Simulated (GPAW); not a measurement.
# Optical response of CdS (Hawleyite)

Wanted: where CdS (Hawleyite) starts to absorb, how strongly, and its refractive index.

Main program and level: GPAW 26.7.0; DFT, PBE, plane-wave PAW (GPAW data sets), scalar-relativistic, RPA, optical limit.

**1. The starting structure**

It takes space group F-43m (No. 216, cubic). Conventional cell: a = 5.833 Å, b = 5.833 Å, c = 5.833 Å, α = 90.00°, β = 90.00°, γ = 90.00°. Nearest to Cd lie 4 S at 2.53 Å. Nearest to S lie 4 Cd at 2.53 Å. Farther neighbours and most contacts between anions are not listed.

As a file:

```cif
data_structure
_symmetry_space_group_name_H-M 'F-43m'
_symmetry_Int_Tables_number 216
_cell_length_a 5.8330
_cell_length_b 5.8330
_cell_length_c 5.8330
_cell_angle_alpha 90.000
_cell_angle_beta 90.000
_cell_angle_gamma 90.000
_cell_volume 198.46
loop_
_atom_site_label
_atom_site_type_symbol
_atom_site_symmetry_multiplicity
_atom_site_Wyckoff_symbol
_atom_site_fract_x
_atom_site_fract_y
_atom_site_fract_z
_atom_site_occupancy
Cd1 Cd 4 a 0.00000 0.00000 0.00000 1
S1 S 4 c 0.25000 0.25000 0.25000 1
```

**2. Dielectric function, RPA**

Transitions between filled and empty bands, summed over the zone, give the optical response, so mesh, band count and broadening shape it.

The induced potential is part of this response.

File df.py:

```python
from gpaw.response.df import DielectricFunction

df = DielectricFunction('full.gpw', frequencies={'type': 'nonlinear', 'domega0': 0.03, 'omega2': 8},
                        ecut=50,
                        eta=0.15,
                        nbands=34,
                        txt='df.txt')
for direction in ['x']:
    df.get_dielectric_function(xc='RPA', direction=direction, filename=f'df_{direction}.csv')
```

Run with:

```bash
$ OMP_NUM_THREADS=1 python df.py
```

Log:

```text
Using integrator: PointIntegrator
NonLinearFrequencyDescriptor(from 0.000 to 48.339 eV, 461 points)
Nonperiodic BCs:  [False False False]
Using integrator: PointIntegrator
NonLinearFrequencyDescriptor(from 0.000 to 48.339 eV, 461 points)
Nonperiodic BCs:  [False False False]

Calculating chi0 body with:
    Ground state adapter containing:
    Number of spins: 1
    Number of kpoints: 1000
    Number of irreducible kpoints: 47
    Number of completely occupied states: 9
    Number of partially occupied states: 9

    Linear response parametrization:
    q_c: [0.0, 0.0, 0.0]
    Number of frequency points: 461
    Planewave cutoff: 50.0
    Number of bands: 34
    Number of planewaves: 51
    Broadening (eta): 0.15

Integrating chi0 body.

Symmetries of q_c:
    Direct symmetries (Uq -> q): 24
    Indirect symmetries (TUq -> q): 24
In total 48 allowed symmetries.

47 groups of equivalent kpoints. 95.3% reduction.

Integral kind: spectral function

Calculating chi0 optical extensions with:
    Ground state adapter containing:
    Number of spins: 1
    Number of kpoints: 1000
    Number of irreducible kpoints: 47
    Number of completely occupied states: 9
    Number of partially occupied states: 9

    Linear response parametrization:
    Number of frequency points: 461
    Planewave cutoff: 50.0
    Number of bands: 34
    Number of planewaves: 51
    Broadening (eta): 0.15
Integrating chi0 head and wings.

Symmetries of q_c:
    Direct symmetries (Uq -> q): 24
    Indirect symmetries (TUq -> q): 24
In total 48 allowed symmetries.

47 groups of equivalent kpoints. 95.3% reduction.

Integral kind: spectral function wings
```

The job ended after 6.5 s (1 thread of Intel Xeon 6975P-C (Granite Rapids), shared host; peak memory 0.28 GiB).

Read-outs, printed or worked out from the files:

| Property | Result |
| --- | --- |
| electronic dielectric constant ε∞, mean over x, y and z (by symmetry where fewer were run) | 5.934 |
| main peak of Im epsilon, first axis | 5.999 eV |

Some rows of df_x.csv (energy; Re and Im without local fields; Re and Im with them):

```text
0.000000, 6.552852, -0.000000, 5.933894, -0.000000
0.429336, 6.659388, 0.085150, 6.037686, 0.083335
0.878195, 7.130035, 0.422934, 6.500922, 0.422009
1.347938, 6.579806, 0.681117, 5.912091, 0.679538
1.840057, 6.881488, 2.395826, 6.196973, 2.398997
2.356191, 6.908828, 1.603076, 6.132706, 1.577980
2.898142, 7.082284, 2.464316, 6.218451, 2.393292
3.467895, 6.917042, 3.020566, 5.912536, 2.856429
4.067647, 6.400140, 4.260070, 5.307495, 3.954139
4.699832, 5.132701, 3.824971, 3.757381, 3.555800
5.367152, 5.838534, 5.466609, 4.169090, 4.497700
6.072622, 2.575432, 8.597616, 1.948739, 6.443813
6.819608, 1.748415, 6.036217, 1.194082, 4.038290
7.611886, -1.082637, 7.740561, 0.912467, 5.505433
8.453705, -2.644245, 4.159120, -1.032390, 4.315623
9.349861, -1.533788, 2.277682, -0.983152, 2.320473
10.305790, -0.804680, 1.706587, -0.417832, 1.589184
11.327680, -0.456131, 1.660787, -0.009769, 1.368058
12.422601, -0.453166, 1.219329, -0.008510, 1.203681
13.598673, -0.089491, 0.860893, 0.163441, 0.843875
```

The Im ε, E ∥ x has structure finer than the step of the table below, so its rows give means over 0.5 eV, whole bins alone (the curve runs from 0 to 14.0 eV). Peaks (eV: height): 1.84: 2.40, 3.85: 5.17, 4.24: 5.26, 6.02: 6.60, 7.67: 5.51.

Values under the direct gap are tails of Lorentzian lines. The Im ε, E ∥ x by photon energy; means over each step:

```tsv
photon energy (eV)	Im ε, E ∥ x
0.5	0.116
1.0	0.809
1.5	0.897
2.0	1.82
2.5	1.76
3.0	2.61
3.5	3.16
4.0	4.62
4.5	4.42
5.0	4.30
5.5	5.20
6.0	6.34
6.5	5.00
7.0	4.36
7.5	5.11
8.0	4.77
8.5	4.13
9.0	2.78
9.5	2.17
10.0	1.68
10.5	1.54
11.0	1.45
11.5	1.47
12.0	1.29
12.5	1.19
13.0	1.04
13.5	0.868
```

Re ε, E ∥ x against photon energy:

photon energy (eV), Re ε, E ∥ x and a bar from the least value:
```
      0.0       5.93 ###########################
      0.5       6.08 ############################
      1.0       6.64 ##############################
      1.5       6.37 #############################
      2.0       5.61 ##########################
      2.5       6.06 ############################
      3.0       6.34 #############################
      3.5       6.04 ############################
      4.0       4.86 #######################
      4.5       3.96 ####################
      5.0       4.76 #######################
      5.5       4.59 ######################
      6.0       2.48 ##############
      6.5       0.98 ########
      7.0       1.74 ###########
      7.5       1.40 ##########
      8.0      -0.15 ####
      8.5      -1.13 
      9.0      -1.21 
      9.5      -1.00 #
     10.0      -0.57 ##
     10.5      -0.31 ###
     11.0      -0.21 ####
     11.5       0.01 #####
     12.0      -0.22 ####
     12.5      -0.03 #####
     13.0      -0.13 ####
     13.5       0.09 #####
```

The Im ε, E ∥ x has structure finer than the step of the table below, so its rows give means over 0.5 eV, whole bins alone (the curve runs from 0 to 14.0 eV). Peaks (eV: height): without local fields 3.85: 5.48, 4.24: 5.66, 5.97: 8.84, 7.55: 7.85; with local fields 1.84: 2.40, 3.85: 5.17, 4.24: 5.26, 6.02: 6.60, 7.67: 5.51.

Values under the direct gap are tails of Lorentzian lines. Im ε, E ∥ x against photon energy; means over each step:

```tsv
photon energy (eV)	without local fields	with local fields
0.5	0.118	0.116
1.0	0.805	0.809
1.5	0.903	0.897
2.0	1.82	1.82
2.5	1.80	1.76
3.0	2.69	2.61
3.5	3.38	3.16
4.0	4.94	4.62
4.5	4.68	4.42
5.0	5.00	4.30
5.5	6.53	5.20
6.0	8.44	6.34
6.5	6.89	5.00
7.0	6.86	4.36
7.5	7.44	5.11
8.0	5.72	4.77
8.5	3.99	4.13
9.0	2.67	2.78
9.5	2.13	2.17
10.0	1.78	1.68
10.5	1.70	1.54
11.0	1.65	1.45
11.5	1.66	1.47
12.0	1.23	1.29
12.5	1.15	1.19
13.0	0.918	1.04
13.5	0.856	0.868
```

The loss function −Im 1/ε at q → 0, E ∥ x has structure finer than the step of the table below, so its rows give means over 0.25 eV, whole bins alone (the curve runs from 0 to 14.0 eV). Peaks (eV: height): 13.512: 1.19.

Values under the direct gap are tails of Lorentzian lines. Loss function −Im 1/ε at q → 0, E ∥ x against energy loss; means over each step:

energy loss (eV), loss function −Im 1/ε at q → 0, E ∥ x and a bar:
```
     0.25       0.00 
     0.50       0.00 
     0.75       0.01 
     1.00       0.02 
     1.25       0.03 #
     1.50       0.02 
     1.75       0.04 #
     2.00       0.05 #
     2.25       0.04 #
     2.50       0.04 #
     2.75       0.05 #
     3.00       0.06 #
     3.25       0.06 ##
     3.50       0.06 ##
     3.75       0.07 ##
     4.00       0.10 ##
     4.25       0.10 ###
     4.50       0.13 ###
     4.75       0.12 ###
     5.00       0.10 ###
     5.25       0.12 ###
     5.50       0.11 ###
     5.75       0.12 ###
     6.00       0.13 ###
     6.25       0.16 ####
     6.50       0.20 #####
     6.75       0.22 ######
     7.00       0.20 #####
     7.25       0.19 #####
     7.50       0.18 #####
     7.75       0.19 #####
     8.00       0.21 #####
     8.25       0.22 ######
     8.50       0.22 ######
     8.75       0.25 ######
     9.00       0.31 ########
     9.25       0.35 #########
     9.50       0.38 ##########
     9.75       0.45 ############
    10.00       0.54 ##############
    10.25       0.58 ###############
    10.50       0.62 ################
    10.75       0.66 #################
    11.00       0.66 #################
    11.25       0.73 ###################
    11.50       0.67 #################
    11.75       0.66 #################
    12.00       0.76 ####################
    12.25       0.86 ######################
    12.50       0.83 #####################
    12.75       0.85 ######################
    13.00       0.95 #########################
    13.25       1.10 #############################
    13.50       1.16 ##############################
    13.75       1.06 ###########################
```

The reflectivity at normal incidence, E ∥ x has structure finer than the step of the table below, so its rows give means over 0.5 eV, whole bins alone (the curve runs from 0 to 14.0 eV). Peaks (eV: height): 1.77: 21.2, 3.81: 25.6, 4.24: 25.0, 6.07: 30.0, 8.77: 38.1, 11.87: 22.1.

The reflectivity at normal incidence, E ∥ x by photon energy; means over each step:

photon energy (eV), reflectivity at normal incidence, E ∥ x (%) and a bar from the least value:
```
      0.5       17.9 ####
      1.0       18.9 ######
      1.5       19.0 ######
      2.0       18.8 ######
      2.5       19.3 ######
      3.0       20.7 ########
      3.5       21.9 ##########
      4.0       23.7 #############
      4.5       21.8 ##########
      5.0       22.0 ##########
      5.5       24.5 ##############
      6.0       29.1 ####################
      6.5       27.2 #################
      7.0       23.3 ############
      7.5       27.3 ##################
      8.0       31.2 #######################
      8.5       35.5 #############################
      9.0       36.0 ##############################
      9.5       33.8 ###########################
     10.0       28.7 ####################
     10.5       24.0 #############
     11.0       21.2 #########
     11.5       18.9 ######
     12.0       21.4 #########
     12.5       18.3 #####
     13.0       19.6 #######
     13.5       14.8
```

Optical constants at common wavelengths, from n + ik = √ε:

```tsv
wavelength (nm)	n	k	R (%)	1/α
1550	2.53	0.058	18.8	2.1 µm
800	2.56	0.146	19.4	436 nm
633	2.38	0.376	17.7	134 nm
450	2.59	0.443	20.8	81 nm
308	2.38	0.831	21.5	29 nm
248	2.37	0.921	22.3	21 nm
193	1.75	1.460	27.8	11 nm
```

Below the direct gap, k and the depth come from the tails of the Lorentzian lines, not from transitions.

Rows near the edge hang on the gap, which this functional as a rule makes too small, and phonon-assisted absorption is left out.

**3. Results**

* electronic dielectric constant ε∞, mean over x, y and z (by symmetry where fewer were run) (RPA): 5.93
* main peak of Im epsilon, first axis: 6.00 eV

What this shows: At this level (PBE, RPA) CdS has ε∞ = 5.93 and n = 2.53 at 1550 nm, and Im ε peaks at 6.0 eV. Local fields change the static value along x from 6.55 to 5.93 (-9 %). Distinct maxima of Im ε, read by a parabola through the highest points, lie at 3.85 eV (5.2), 4.26 eV (5.3), 6.00 eV (6.6) and 7.64 eV (5.5). Excitons and phonon-assisted transitions are missing; PBE gaps are as a rule too small, which pulls the onset down and ε∞ up. The sum runs over mesh points, so small or evenly spaced maxima can still be ripples of the mesh. In this version of GPAW the matrix elements of the optical limit are incomplete, which can lower ε − 1 by up to a tenth where first-row anions or d states rule, and shift it by more in d metals.

[Machine, clock and banner lines and Python warnings are left out of the logs.]

[Logs are printed without paths, hosts, clocks, repeated set-up lines and the standing remarks that a program may print on its own settings, such as how far it seeks lower states.]

[Hosts, paths, dates, database ids (printed as entryN), source tags and the programs' standing remarks are cut or masked in the printed files.]
